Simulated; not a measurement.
# Collinear magnetic orders of EuZn2P2

A self-consistent run ends on one state, which hangs on the start. Several orders of EuZn2P2 are therefore started and their energies compared.

Calculated with an electronic-structure code; PBE with U = 6 eV on Eu f; plane-wave spin-polarised DFT, collinear, default PAW files, self-consistent single point.

Experimental background.

For EuZn2P2, trigonal anti-La2O3 (CaAl2Si2) type (Sn-flux-grown single crystal), “Dipolar Magnetic Interactions and A-type Antiferromagnetic Order in the Zintl Phase Insulator EuZn2P2” (2022, arxiv:2203.12739) gives, by magnetisation versus field: moment (saturation moment per Eu, both field directions) 7 μB [saturation moment in the field-polarised state, not the zero-field ordered moment].

This is a report of a sequence of runs, with most program output left out.

In doubt: couplings from runs with rigid moments are approximate, which bears on exchange couplings and what follows from them.

### 1. The structure

Symmetry: P-3m1, No. 164, trigonal system. The conventional cell has a = 4.064 Å, b = 4.064 Å, c = 6.911 Å, α = 90.00°, β = 90.00°, γ = 120.00°. Nearest to Eu lie 6 P at 3.00 Å. Zn has 4 P at 2.44 to 2.51 Å nearest. Nearest to P lie 4 Zn at 2.44 to 2.51 Å and 3 Eu at 3.00 Å. Farther neighbours are not listed.

### 2. Start 1: ferro +

The density is converged from the given moments; the state reached depends on that start.

All moments start parallel, the simplest order.

The input, input.yaml:

```yaml
crystal:
  lattice:
    - [4.0641881185, 0.0, 0.0]
    - [-2.0320940593, 3.5196901564, 0.0]
    - [0.0, 0.0, 6.91072704]
  atoms:
    - { symbol: Eu, position: [0.0, 0.0, 0.0], spin: 7.0 }
    - { symbol: Zn, position: [0.66666667, 0.33333333, 0.36594143] }
    - { symbol: Zn, position: [0.33333333, 0.66666667, 0.63405857] }
    - { symbol: P, position: [0.66666667, 0.33333333, 0.72976618] }
    - { symbol: P, position: [0.33333333, 0.66666667, 0.27023382] }
magnetization:
  spin_polarized: true
kpoints:
  mp_grid: { grid: [12, 12, 8] }
hamiltonian:
  xc: pbe
  hubbard: { sites: [{ species: Eu, l: f, u_eff: 6.0 }] }
scf:
  occupations: { method: fermi_dirac, width: 0.1 }
checkpoint:
  write: ground.run
  compress: false
  write_wavefunctions: false
  write_every: 100000
```

Launch:

```console
> dft run input.yaml --threads 4 --pin off --max-ram 8192MiB --backend cpu --events-out ev --progress --plain --runs-dir out
```

It took 31 s on 4 threads of Arm Neoverse V2, shared host; peak memory 1.1 GiB.

Site moment by atom:

```tsv
atom	site moment (μB)
Eu1	6.86
Zn2	0.00
Zn3	0.00
P4	-0.03
P5	-0.03
```

The run ends ferromagnetic, with moments up to 6.86 μB.

### 3. Run 2 (antiferro q=(0,1/2,0) +−)

Wavevectors q are in fractions of the reciprocal vectors of the first cell as typed.

Opposed moments come next; the k mesh has the same density, so that energies compare.

This order needs a doubled cell of 10 atoms.

input.yaml, the sections that differ from step 2:

```yaml
crystal:
  lattice:
    - [4.0641881185, 0.0, 0.0]
    - [-4.0641881186, 7.0393803128, 0.0]
    - [0.0, 0.0, 6.91072704]
  atoms:
    - { symbol: Eu, position: [0.0, 0.0, 0.0], spin: 7.0 }
    - { symbol: Eu, position: [0.0, 0.5, 0.0], spin: -7.0 }
    - { symbol: Zn, position: [0.66666667, 0.166666665, 0.36594143] }
    - { symbol: Zn, position: [0.66666667, 0.666666665, 0.36594143] }
    - { symbol: Zn, position: [0.33333333, 0.333333335, 0.63405857] }
    - { symbol: Zn, position: [0.33333333, 0.833333335, 0.63405857] }
    - { symbol: P, position: [0.66666667, 0.166666665, 0.72976618] }
    - { symbol: P, position: [0.66666667, 0.666666665, 0.72976618] }
    - { symbol: P, position: [0.33333333, 0.333333335, 0.27023382] }
    - { symbol: P, position: [0.33333333, 0.833333335, 0.27023382] }
kpoints:
  mp_grid: { grid: [12, 6, 8] }
output:
  write_density: true
  write_potential: true
  elf: true
  volumetric_format: npy
# magnetization, hamiltonian, scf, checkpoint: as in step 2
```

Run time: 4 min. Hardware: 4 threads; peak memory 3.7 GiB.

Site moment by atom:

```tsv
atom	site moment (μB)
Eu1	6.85
Eu2	-6.85
Zn3	0.00
Zn4	0.00
Zn5	0.00
Zn6	0.00
P7	-0.01
P8	0.01
P9	0.01
P10	-0.01
```

The run ends antiferromagnetic, with moments up to 6.85 μB, 1.19 meV an atom above the first run in free energy.

### 4. The states side by side

Lowest of the starts tried; no proof of the ground state. Ranking, by row:

```tsv
typed order	final state	order kept	energy over the lowest (meV an atom)	energy (meV a magnetic atom)	largest moment (μB)	net moment (μB a cell)	atoms
ferro +	ferromagnetic	yes	0	0	6.857	7	5
antiferro q=(0,1/2,0) +-	antiferromagnetic	yes	1.187	5.933	6.855	0	10
```

### 5. Outcome

| Quantity | Value |
| --- | --- |
| lowest state found | ferromagnetic (typed ferro +) |
| largest site moment in that state | 6.86 μB |
| net moment a cell in that state | 7 μB |
| next state | antiferromagnetic, 5.93 meV a magnetic atom higher |

What this shows: Of the runs that finished, the ferromagnetic state from the start «ferro +» lies lowest, with moments up to 6.86 μB, 5.9 meV a magnetic atom below the next, an antiferromagnetic state. The moments on Eu change by no more than 1 % between the orders, so they keep their size. A coupling run on the lowest state with moments reads a negative rotation (-0.077 meV a cell at q = (0.00, 0.00, -0.50) of its cell, a point of a coarse mesh), so another order, collinear or not, may lie lower; for orders in the ranking the self-consistent energies outweigh this reading.

**Limits.** Only 2 distinct collinear end states were compared; further patterns, canted and longer-period orders are not in the ranking. Computed site moments are spin alone, and a bulk measurement is set against the net moment of the parallel state; measured ones hold the orbital part as well. The cell is a computed entry of a database, at its computed volume; whether it is the phase that this substance takes at low temperature was not checked, so the results belong to this structure alone. The 4f shell is half filled, so it carries no orbital moment to first order.

Calculation against experiment:

```
                                     quantity  measured  PBE with U = 6 eV on Eu f
moment (net of the parallel state, a Eu) (μB)         7              7.00 (-0.0 %)
```

Measured values from arxiv:2203.12739 (2022).

**Verdict.** The moment matches within 0.05 %. No cell relaxation is part of this session.

[Logs and program files are shortened in this print: banners, set-up blocks, solver, clock and traceback lines can be left out without a mark of their own.]

[Logs are printed without paths, hosts, clocks, repeated set-up lines and the standing remarks that a program may print on its own settings, such as how far it seeks lower states.]

[Hosts, paths, dates, database ids (printed as entryN), source tags and the programs' standing remarks are cut or masked in the printed files.]

[Where a cell is said to come from a database of computed structures, the database is the Materials Project.]
